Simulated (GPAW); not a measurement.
# A GW chain in GPAW: WO3 (P6/mmm)

Aim: the G0W0 gap of WO3 (P6/mmm) on LDA, step by step.

Program: GPAW 26.7.0. Level of theory: LDA and many-body steps on it, plane waves. Results are calculated unless marked as measured.

## Step 1: Set-up

Symmetry: P6/mmm, No. 191, hexagonal system. Conventional cell: a = 7.298 Å, b = 7.298 Å, c = 3.899 Å, α = 90.00°, β = 90.00°, γ = 120.00°. W has 6 O at 1.89 to 1.95 Å nearest. Nearest to O lie 2 W at 1.95 Å. O has 2 W at 1.89 Å nearest. Farther neighbours and most contacts between anions are not listed.

The cell and positions come from the Crystallography Open Database and are kept as given unless a step says otherwise. Spin-orbit coupling is left out unless a step names it.

## Step 2: Ground state

This step: GPAW 26.7.0; DFT, LDA, plane waves, PAW.

The ground-state density comes first.

The input, run.py:

```python
import json
import numpy as np
from gpaw.mpi import world
from ase import Atoms
from gpaw import GPAW, PW, FermiDirac

atoms = Atoms(['W', 'W', 'W', 'O', 'O', 'O', 'O', 'O', 'O', 'O', 'O', 'O'],
    cell=[[7.2980000000, 0.0000000000, 0.0000000000],
      [-3.6490000000, 6.3202533968, 0.0000000000],
      [0.0000000000, 0.0000000000, 3.8990000000]],
    scaled_positions=[[0.5000000000, 0.0000000000, 0.0000000000],
      [0.5000000000, 0.5000000000, 0.0000000000],
      [0.0000000000, 0.5000000000, 0.0000000000],
      [0.5000000000, 0.0000000000, 0.5000000000],
      [0.5000000000, 0.5000000000, 0.5000000000],
      [0.0000000000, 0.5000000000, 0.5000000000],
      [0.2120000000, 0.4240000000, 0.0000000000],
      [0.7880000000, 0.2120000000, 0.0000000000],
      [0.5760000000, 0.7880000000, 0.0000000000],
      [0.7880000000, 0.5760000000, 0.0000000000],
      [0.2120000000, 0.7880000000, 0.0000000000],
      [0.4240000000, 0.2120000000, 0.0000000000]],
    pbc=(True, True, True))
calc = GPAW(mode=PW(600),
    xc='LDA',
    kpts={'size': (3, 3, 6), 'gamma': True},
    occupations=FermiDirac(0.001),
    nbands=-12,
    convergence={'density': 1e-6, 'bands': -3},
    maxiter=100,
    txt='gs.txt')
atoms.calc = calc
res = {'energy': atoms.get_potential_energy()}
kpts = calc.get_ibz_k_points()
res['kpts'] = kpts
res['eigenvalues'] = [calc.get_eigenvalues(kpt=k) for k in range(len(kpts))]
res['n_electrons'] = calc.get_number_of_electrons()
calc.write('gs.gpw')

if world.rank == 0:
    with open('result.json', 'w') as f:
        json.dump(res, f, default=lambda x: x.tolist())
```

Command:

```console
mpirun -n 8 gpaw python run.py
```

Numbers of over 12 decimals in the logs are rounded to 6 here.

Output:

```text
__  _  _
 | _ |_)|_||  |
 |__||  | ||/\| - 26.7.0

Input parameters:
  mode=PW(ecut=600.0),
  convergence={'density': 1e-06, 'bands': -3},
  kpts=MonkhorstPack(size=(3, 3, 6), gamma=True),
  maxiter=100,
  nbands=-12,
  occupations=Occupations(name='fermi-dirac', width=0.001, fixmagmom=False),
  xc=XC(name='LDA')
  [... matrices ...]
Diagonalizing LCAO Hamiltonian
Converting LCAO to pw mode

         O         O
            O      O
         W         W O O
              O    O     O
                     W

Atoms  # Å, Bohr magnetons
|    | symbol |         x |        y |        z |    initial magnetic moments |
|  0 |      W |  3.649000 | 0.000000 | 0.000000 | ( 0.0000,  0.0000,  0.0000) |
|  1 |      W |  1.824500 | 3.160127 | 0.000000 | ( 0.0000,  0.0000,  0.0000) |
|  2 |      W | -1.824500 | 3.160127 | 0.000000 | ( 0.0000,  0.0000,  0.0000) |
|  3 |      O |  3.649000 | 0.000000 | 1.949500 | ( 0.0000,  0.0000,  0.0000) |
|  4 |      O |  1.824500 | 3.160127 | 1.949500 | ( 0.0000,  0.0000,  0.0000) |
|  5 |      O | -1.824500 | 3.160127 | 1.949500 | ( 0.0000,  0.0000,  0.0000) |
|  6 |      O | -0.000000 | 2.679787 | 0.000000 | ( 0.0000,  0.0000,  0.0000) |
|  7 |      O |  4.977236 | 1.339894 | 0.000000 | ( 0.0000,  0.0000,  0.0000) |
|  8 |      O |  1.328236 | 4.980360 | 0.000000 | ( 0.0000,  0.0000,  0.0000) |
|  9 |      O |  3.649000 | 3.640466 | 0.000000 | ( 0.0000,  0.0000,  0.0000) |
| 10 |      O | -1.328236 | 4.980360 | 0.000000 | ( 0.0000,  0.0000,  0.0000) |
| 11 |      O |  2.320764 | 1.339894 | 0.000000 | ( 0.0000,  0.0000,  0.0000) |

Unit cell  # Å
| periodic |         x |        y |        z |  lengths |     angles |
|      yes |  7.298000 | 0.000000 | 0.000000 | 7.298000 |  90.000000 |
|      yes | -3.649000 | 6.320253 | 0.000000 | 7.298000 |  90.000000 |
|      yes |  0.000000 | 0.000000 | 3.899000 | 3.899000 | 120.000000 |

Number of symmetries: 24
Symmetry operations  # r_c * U_cc + t_c -> r_c
|    | kind |            matrix            |
|  0 |  σ   |  1, 1, 0,  0,-1, 0,  0, 0, 1 |
|  1 |  C2  |  1, 1, 0,  0,-1, 0,  0, 0,-1 |
|  2 |  C6  |  1, 1, 0, -1, 0, 0,  0, 0, 1 |
|  3 |  S6  |  1, 1, 0, -1, 0, 0,  0, 0,-1 |
|  4 |  E   |  1, 0, 0,  0, 1, 0,  0, 0, 1 |
|  5 |  σ   |  1, 0, 0,  0, 1, 0,  0, 0,-1 |
|  6 |  σ   |  1, 0, 0, -1,-1, 0,  0, 0, 1 |
|  7 |  C2  |  1, 0, 0, -1,-1, 0,  0, 0,-1 |
|  8 |  σ   |  0, 1, 0,  1, 0, 0,  0, 0, 1 |
|  9 |  C2  |  0, 1, 0,  1, 0, 0,  0, 0,-1 |
| 10 |  C3  |  0, 1, 0, -1,-1, 0,  0, 0, 1 |
| 11 |  S3  |  0, 1, 0, -1,-1, 0,  0, 0,-1 |
| 12 |  C6  |  0,-1, 0,  1, 1, 0,  0, 0, 1 |
| 13 |  S6  |  0,-1, 0,  1, 1, 0,  0, 0,-1 |
| 14 |  σ   |  0,-1, 0, -1, 0, 0,  0, 0, 1 |
| 15 |  C2  |  0,-1, 0, -1, 0, 0,  0, 0,-1 |
| 16 |  σ   | -1, 0, 0,  1, 1, 0,  0, 0, 1 |
| 17 |  C2  | -1, 0, 0,  1, 1, 0,  0, 0,-1 |
| 18 |  C2  | -1, 0, 0,  0,-1, 0,  0, 0, 1 |
| 19 |  i   | -1, 0, 0,  0,-1, 0,  0, 0,-1 |
| 20 |  C3  | -1,-1, 0,  1, 0, 0,  0, 0, 1 |
| 21 |  S3  | -1,-1, 0,  1, 0, 0,  0, 0,-1 |
| 22 |  σ   | -1,-1, 0,  0, 1, 0,  0, 0, 1 |
| 23 |  C2  | -1,-1, 0,  0, 1, 0,  0, 0,-1 |

BZ-sampling:
  Number of BZ points: 54
  Number of IBZ points: 12

  Monkhorst-Pack size: [3, 3, 6]
  Monkhorst-Pack shift: [0.0, 0.0, 0.083333]

K-points  # in reciprocal-cell coordinates
|     |                                coordinates |     weight |
|   0 | (  0.00000000,   0.00000000,   0.00000000) | 0.01851852 |
|   1 | (  0.00000000,   0.00000000,   0.16666667) | 0.03703704 |
|   2 | (  0.00000000,   0.00000000,   0.33333333) | 0.03703704 |
|   3 | (  0.00000000,   0.00000000,   0.50000000) | 0.01851852 |
|   4 | (  0.33333333,   0.00000000,   0.00000000) | 0.11111111 |
|   5 | (  0.33333333,   0.00000000,   0.16666667) | 0.22222222 |
|   6 | (  0.33333333,   0.00000000,   0.33333333) | 0.22222222 |
|   7 | (  0.33333333,   0.00000000,   0.50000000) | 0.11111111 |
|   8 | (  0.33333333,   0.33333333,   0.00000000) | 0.03703704 |
|   9 | (  0.33333333,   0.33333333,   0.16666667) | 0.07407407 |
| ... |                                            |            |
|  11 | (  0.33333333,   0.33333333,   0.50000000) | 0.03703704 |

Plane wave coefficients: 6081
Cutoff: 600.0 eV

Spin-components: 1 (collinear spins)
Bands:           60
Projectors:      63
Spin-degeneracy: 2
Datatype:        complex128

  Storage: CPU
  Wave functions: 70_053_120 bytes (8_756_640 per core)
  Projectors: 37_361_664 bytes (4_670_208 per core)
  [... matrices ...]
Parallelization:
  kpt:    4
  domain: 2
  band:   1

Density:
  Valence electrons: 96.0
  Components: 1
  Grid points: [42 42 24]
  Charge: 0.0  # |e|

Potential:
  Grid points: [42 42 24]

species:
  W:
    name:    Tungsten
    Z:       74.0
    valence: 14
    core:    60
    charge:  0.0  # [|e|]
    compensation charges:
      type: gauss
      rc: 0.40  # [Å]
      lmax: 2
    cutoffs:
      filter: 2.36  # [Å]
      core: 3.02  # [Å]
    projectors
    | kind |    occ | energy [eV] | rcut [Å] |
    |   5s |  2.000 |     -79.053 |    1.344 |
    |   6s |  2.000 |      -5.886 |    1.344 |
    |   5p |  6.000 |     -43.417 |    1.355 |
    |   6p |  0.000 |      -1.469 |    1.355 |
    |   5d |  4.000 |      -4.693 |    1.228 |
    |    d |        |      22.518 |    1.228 |

    Using partial waves for W as LCAO basis

  O:
    name:    Oxygen
    Z:       8.0
    valence: 6
    core:    2
    charge:  0.0  # [|e|]
    compensation charges:
      type: gauss
      rc: 0.21  # [Å]
      lmax: 2
    cutoffs:
      filter: 1.17  # [Å]
      core: 0.83  # [Å]
    projectors
    | kind |    occ | energy [eV] | rcut [Å] |
    |   2s |  2.000 |     -23.752 |    0.688 |
    |   2p |  4.000 |      -9.195 |    0.598 |
    |    s |        |       3.459 |    0.688 |
    |    p |        |      18.016 |    0.598 |
    |    d |        |       0.000 |    0.619 |

    Using partial waves for O as LCAO basis

Reference energy: -1333799.491256  # eV

eigensolver:
  PPCG
  Converge bands: -3
  niter=2

density mixing:
  MSR1-Mixer
  Pratt-step length: 0.05
  Maximum mixing coefficient: 0.75
  Old densities: 10
  SVD Regularization: 0.005
  Good broyden scale: 1.0
  Trust region scale: 1.0
  Backstep threshold: 4.0
  History deletion threshold: 6.0
  Fourier metric: weight=20.0, sigma=0.015

occupation numbers:
  Fermi-Dirac:
    width: 0.0010  # eV

poisson solver:
  ecut: 4800.0  # eV

xc functional:
  name: None

Initialization done in: 2.983 s

convergence criteria:
- Maximum integral of absolute [dens]ity change: 1e-06 electrons / valence electron
- Maximum [total energy] change in last 3 cyles: 0.0005 eV / valence electron
- Maximum integral of absolute [eigenst]ate change: 4e-08 eV^2 / valence electron
maximum number of iterations: 100

SCF iterations
|iter     |     time |      energy | eigst |  dens |
|iter:   1|  | -136.257189 | +0.30 |       |
|iter:   2|  | -130.344756 | -0.82 | -0.77 |
|iter:   3|  | -117.961764 | +0.28 | -0.83 |
|iter:   4|  | -117.523156 | -1.03 | -1.39 |
|iter:   5|  | -117.382040 | -1.76 | -1.64 |
|iter:   6|  | -117.360853 | -2.34 | -2.08 |
|iter:   7|  | -117.349354c| -3.06 | -2.41 |
|iter:   8|  | -117.349059c| -4.02 | -3.10 |
|iter:   9|  | -117.349033c| -5.06 | -3.60 |
|iter:  10|  | -117.349032c| -5.55 | -4.17 |
|iter:  11|  | -117.349032c| -5.96 | -4.94 |
|iter:  12|  | -117.349032c| -6.35 | -5.36 |
|iter:  13|  | -117.349032c| -6.60 | -6.02c|
|iter:  14|  | -117.349032c| -6.96 | -6.73c|
|iter:  15|  | -117.349032c| -7.24 | -7.24c|
|iter:  16|  | -117.349032c| -7.58c| -7.50c|

Converged in 16 steps
SCF loop duration: 14.361 s (0.898 s/step)
Energy contributions relative to reference atoms: (reference = -1333799.491256)
  [... matrices ...]
Energy contributions:
  Kinetic:          57.691433
  Coulomb:         -82.726921
  Zero:              1.250822
  External:          0.000000
  Xc:              -93.564366
  Entropy:          -0.000000
  Spinorbit:         0.000000
  ----------------------------
  Free energy:    -117.349032
  Extrapolated:   -117.349032

dipole moment: (-24.021522, -41.606497, -109.720755)  # |e|*Ang

Fermi level: 1.976
Eigenvalues  # (at kpt = [0.000, 0.000, 0.000])
| band index |      eig [eV] | occ [0-2] |
|          0 |       -72.729 |     2.000 |
|        ... |               |           |
|         40 |         0.566 |     2.000 |
|         41 |         0.566 |     2.000 |
|         42 |         0.649 |     2.000 |
|         43 |         0.649 |     2.000 |
|         44 |         0.801 |     2.000 |
|         45 |         0.961 |     2.000 |
|         46 |         1.002 |     2.000 |
|         47 |         1.002 |     2.000 |
|         48 |         2.396 |     0.000 |
[...]
|         52 |         4.280 |     0.000 |
|         53 |         5.944 |     0.000 |
|         54 |         6.050 |     0.000 |
|         55 |         6.050 |     0.000 |
|        ... |               |           |
|         59 |         7.851 |     0.000 |

Gap: 0.484 eV
Transition (v -> c):
  (s=0, k=3, n=47, [0.00, 0.00, 0.50]) -> (s=0, k=0, n=48, [0.00, 0.00, 0.00])
Direct/indirect transitions are different
Direct gap: 1.393 eV
Transition at: (s=0, k=0, n=47, [0.00, 0.00, 0.00])
# Writing to gs.gpw (mode='')
  [... matrices ...]
```

It took 20 s on 8 MPI ranks of AMD EPYC 7B13 (Zen 3), shared host; peak memory 1.7 GiB; 2.6 min of CPU time.

This step gave:

* total energy: -117.3490 eV
* gap: 0.4842 eV
* k of the valence top: 0, 0, 0.5
* k of the conduction bottom: 0, 0, 0
* least direct gap: 1.393 eV

The gap is indirect, with the least direct gap 0.91 eV higher.

## Step 3: Bands along the symmetry lines

Levels along a band path, at the cheap level, show where the edges lie and whether the meshes to come will hold them.

The input, run.py:

```python
import json
import numpy as np
from gpaw.mpi import world
from gpaw import GPAW

path = [[0.000000, 0.000000, 0.000000],
    [0.062500, 0.000000, 0.000000],
    [0.125000, 0.000000, 0.000000],
    [0.187500, 0.000000, 0.000000],
    [0.250000, 0.000000, 0.000000],
    [0.312500, 0.000000, 0.000000],
    [0.375000, 0.000000, 0.000000],
    [0.437500, 0.000000, 0.000000],
    [0.500000, 0.000000, 0.000000],
    [0.479167, 0.041667, 0.000000],
    [0.458333, 0.083333, 0.000000],
    [0.437500, 0.125000, 0.000000],
    [0.416667, 0.166667, 0.000000],
    [0.395833, 0.208333, 0.000000],
    [0.375000, 0.250000, 0.000000],
    [0.354167, 0.291667, 0.000000],
    [0.333333, 0.333333, 0.000000],
    [0.291667, 0.291667, 0.000000],
    [0.250000, 0.250000, 0.000000],
    [0.208333, 0.208333, 0.000000],
    [0.166667, 0.166667, 0.000000],
    [0.125000, 0.125000, 0.000000],
    [0.083333, 0.083333, 0.000000],
    [0.041667, 0.041667, 0.000000],
    [0.000000, 0.000000, 0.000000],
    [0.000000, 0.000000, 0.062500],
    [0.000000, 0.000000, 0.125000],
    [0.000000, 0.000000, 0.187500],
    [0.000000, 0.000000, 0.250000],
    [0.000000, 0.000000, 0.312500],
    [0.000000, 0.000000, 0.375000],
    [0.000000, 0.000000, 0.437500],
    [0.000000, 0.000000, 0.500000],
    [0.062500, 0.000000, 0.500000],
    [0.125000, 0.000000, 0.500000],
    [0.187500, 0.000000, 0.500000],
    [0.250000, 0.000000, 0.500000],
    [0.312500, 0.000000, 0.500000],
    [0.375000, 0.000000, 0.500000],
    [0.437500, 0.000000, 0.500000],
    [0.500000, 0.000000, 0.500000],
    [0.479167, 0.041667, 0.500000],
    [0.458333, 0.083333, 0.500000],
    [0.437500, 0.125000, 0.500000],
    [0.416667, 0.166667, 0.500000],
    [0.395833, 0.208333, 0.500000],
    [0.375000, 0.250000, 0.500000],
    [0.354167, 0.291667, 0.500000],
    [0.333333, 0.333333, 0.500000],
    [0.291667, 0.291667, 0.500000],
    [0.250000, 0.250000, 0.500000],
    [0.208333, 0.208333, 0.500000],
    [0.166667, 0.166667, 0.500000],
    [0.125000, 0.125000, 0.500000],
    [0.083333, 0.083333, 0.500000],
    [0.041667, 0.041667, 0.500000],
    [0.000000, 0.000000, 0.500000],
    [0.500000, 0.000000, 0.500000],
    [0.500000, 0.000000, 0.437500],
    [0.500000, 0.000000, 0.375000],
    [0.500000, 0.000000, 0.312500],
    [0.500000, 0.000000, 0.250000],
    [0.500000, 0.000000, 0.187500],
    [0.500000, 0.000000, 0.125000],
    [0.500000, 0.000000, 0.062500],
    [0.500000, -0.000000, 0.000000],
    [0.333333, 0.333333, 0.500000],
    [0.333333, 0.333333, 0.437500],
    [0.333333, 0.333333, 0.375000],
    [0.333333, 0.333333, 0.312500],
    [0.333333, 0.333333, 0.250000],
    [0.333333, 0.333333, 0.187500],
    [0.333333, 0.333333, 0.125000],
    [0.333333, 0.333333, 0.062500],
    [0.333333, 0.333333, 0.000000]]
calc = GPAW('gs.gpw').fixed_density(kpts=path,
    symmetry='off',
    nbands=58,
    convergence={'bands': 54},
    txt='bands.txt')
res = {}
kpts = calc.get_ibz_k_points()
res['kpts'] = kpts
res['eigenvalues'] = [calc.get_eigenvalues(kpt=k) for k in range(len(kpts))]
res['n_electrons'] = calc.get_number_of_electrons()

if world.rank == 0:
    with open('result.json', 'w') as f:
        json.dump(res, f, default=lambda x: x.tolist())
```

Command:

```console
mpirun -n 8 gpaw python run.py
```

Output:

```text
Diagonalizing LCAO Hamiltonian
Converting LCAO to pw mode
convergence criteria:
- Maximum integral of absolute [eigenst]ate change: 4e-08 eV^2 / valence electron
maximum number of iterations: 100

SCF iterations
|iter     |     time |      energy | eigst |  dens |
|iter:   1|  |             | +0.27 |       |
|iter:   2|  |             | -1.22 |       |
|iter:   3|  |             | -2.25 |       |
[...]
|iter:  12|  |             | -6.94 |       |
|iter:  13|  |             | -7.32 |       |
|iter:  14|  |             | -7.61c|       |
SCF steps: 14
  __  _  _
 | _ |_)|_||  |
 |__||  | ||/\| - 26.7.0

Input parameters:
  mode=PW(ecut=600.0),
  convergence={'bands': 54},
  gpts=array([42, 42, 24]),
  kpts=KPoints(kpts=array([[ 0.      ,  0.      ,  0.      ],
         [ 0.0625  ,  0.      ,  0.      ],
         [ 0.125   ,  0.      ,  0.      ],
         [ 0.1875  ,  0.      ,  0.      ],
[...]
[ 0.479167,  0.041667,  0.      ],
         [ 0.458333,  0.083333,  0.      ],
[...]
[ 0.416667,  0.166667,  0.      ],
[...]
[ 0.5     ,  0.      ,  0.0625  ],
         [ 0.5     , -0.      ,  0.      ],
[...]
[ 0.333333,  0.333333,  0.125   ],
         [ 0.333333,  0.333333,  0.0625  ],
         [ 0.333333,  0.333333,  0.      ]])),
  maxiter=100,
  nbands=58,
  occupations=Occupations(name='fermi-dirac', width=0.001, fixmagmom=False),
  parallel={},
  symmetry=Symmetry(point_group=False, time_reversal=False),
  xc=XC(name='LDA')
  [... matrices ...]
timing:  # [seconds]
  Total: 0.053  # ━━━━━━━━━━━━━━━━━━━━━━━━━━━━━━━━━━━━━━━━━━━━━━━━━━━━━━━━━━━
```

Run time: 65 s. Hardware: 8 MPI ranks; peak memory 2.8 GiB; 8.6 min of CPU time.

Numbers from this step:

| Quantity | Value |
| --- | --- |
| gap | 0.4842 eV |
| k of the valence top | 0, 0, 0.5 |
| k of the conduction bottom | 0, 0, 0 |
| least direct gap | 1.385 eV |

The gap is 0.484 eV, as in the run before at this level.

The electronic bands at the labelled points (eV, zero at the top of the highest filled band):

```csv
point,band 45,band 46,band 47,band 48,band 49,band 50,band 51,band 52
Γ,-1.11,-0.95,-0.91,-0.91,0.48,0.61,0.61,2.37
halfway,-1.19,-1.03,-1.02,-0.92,0.56,1.32,1.32,2.56
M,-1.19,-0.93,-0.87,-0.82,0.56,2.50,2.57,2.58
halfway,-1.23,-1.11,-0.95,-0.73,0.95,2.10,2.24,2.48
K,-1.33,-1.09,-1.09,-0.68,1.67,1.67,1.87,2.39
halfway,-1.25,-1.08,-1.05,-0.89,0.90,1.00,1.74,2.54
Γ,-1.11,-0.95,-0.91,-0.91,0.48,0.61,0.61,2.37
halfway,-1.32,-0.67,-0.60,-0.60,2.37,2.39,2.39,2.44
A,-1.31,-0.07,0.00,0.00,2.40,2.40,3.72,3.77
halfway,-1.17,-0.18,-0.11,-0.02,2.58,2.83,3.75,3.88
L,-0.59,-0.55,-0.44,-0.03,2.62,3.50,3.75,4.12
halfway,-0.69,-0.44,-0.33,-0.07,2.52,3.66,3.80,4.08
H,-0.84,-0.31,-0.22,-0.22,2.45,3.95,3.95,3.97
halfway,-1.05,-0.25,-0.08,-0.06,2.57,2.98,3.78,3.83
A,-1.31,-0.07,0.00,0.00,2.40,2.40,3.72,3.77
jump to L,-0.59,-0.55,-0.44,-0.03,2.62,3.50,3.75,4.12
halfway,-0.78,-0.68,-0.65,-0.64,2.42,2.60,3.21,3.32
M,-1.19,-0.93,-0.87,-0.82,0.56,2.50,2.57,2.58
jump to H,-0.84,-0.31,-0.22,-0.22,2.45,3.95,3.95,3.97
halfway,-0.70,-0.68,-0.64,-0.64,2.42,2.76,2.76,2.95
K,-1.33,-1.09,-1.09,-0.68,1.67,1.67,1.87,2.39
```

## Step 4: Empty states on the mesh, 3×3×4 mesh, 418 bands

The sums over transitions need many empty states on a uniform mesh; this step solves for them.

The input, run.py:

```python
import json
import numpy as np
from gpaw.mpi import world
from gpaw import GPAW

calc = GPAW('gs.gpw').fixed_density(kpts={'size': (3, 3, 4), 'gamma': True},
    nbands=487,
    convergence={'bands': 418},
    txt='nscf.txt')
calc.write('full.gpw', mode='all')
res = {}
kpts = calc.get_ibz_k_points()
res['kpts'] = kpts
res['eigenvalues'] = [calc.get_eigenvalues(kpt=k) for k in range(len(kpts))]
res['n_electrons'] = calc.get_number_of_electrons()

if world.rank == 0:
    with open('result.json', 'w') as f:
        json.dump(res, f, default=lambda x: x.tolist())
```

Command:

```console
mpirun -n 8 gpaw python run.py
```

Output:

```text
Diagonalizing LCAO Hamiltonian
Converting LCAO to pw mode
convergence criteria:
- Maximum integral of absolute [eigenst]ate change: 4e-08 eV^2 / valence electron
maximum number of iterations: 100

SCF iterations
|iter     |     time |      energy | eigst |  dens |
|iter:   1|  |             | +4.27 |       |
|iter:   2|  |             | +3.09 |       |
|iter:   3|  |             | +1.95 |       |
[...]
|iter:  14|  |             | -6.80 |       |
|iter:  15|  |             | -7.32 |       |
|iter:  16|  |             | -7.56c|       |
SCF steps: 16
  __  _  _
 | _ |_)|_||  |
 |__||  | ||/\| - 26.7.0

Input parameters:
  mode=PW(ecut=600.0),
  convergence={'bands': 418},
  gpts=array([42, 42, 24]),
  kpts=MonkhorstPack(size=(3, 3, 4), gamma=True),
  maxiter=100,
  nbands=487,
  occupations=Occupations(name='fermi-dirac', width=0.001, fixmagmom=False),
  parallel={},
  xc=XC(name='LDA')
# Writing to full.gpw (mode='all')
  [... matrices ...]

timing:  # [seconds]
  Total: 0.379  # ━━━━━━━━━━━━━━━━━━━━━━━━━━━━━━━━━━━━━━━━━━━━━━━━━━━━━━━━━━━
```

Run time: 2.4 min. Hardware: 8 MPI ranks; peak memory 2.3 GiB.

This step gave:

```
gap                                                           : 0.4842 eV
k of the valence top                                          : 0, 0, 0.5
k of the conduction bottom                                    : 0, 0, 0
least direct gap                                              : 1.393 eV
k points computed                                             : 9
lowest point of the top converged band, above the valence top : 89.0962 eV
```

On this mesh the gap is 0.484 eV.

(Continued in part 2 of 2.)

[Paths, hosts, dates, memory and timing lines, banners, echoed tables and standing remarks are left out of the program output.]

[Logs are printed without paths, hosts, clocks, repeated set-up lines and the standing remarks that a program may print on its own settings, such as how far it seeks lower states.]

[Runs of the session that timed out or met a known fault of the program may be left out.]

[Hosts, paths, dates, database ids (printed as entryN), source tags and the programs' standing remarks are cut or masked in the printed files.]
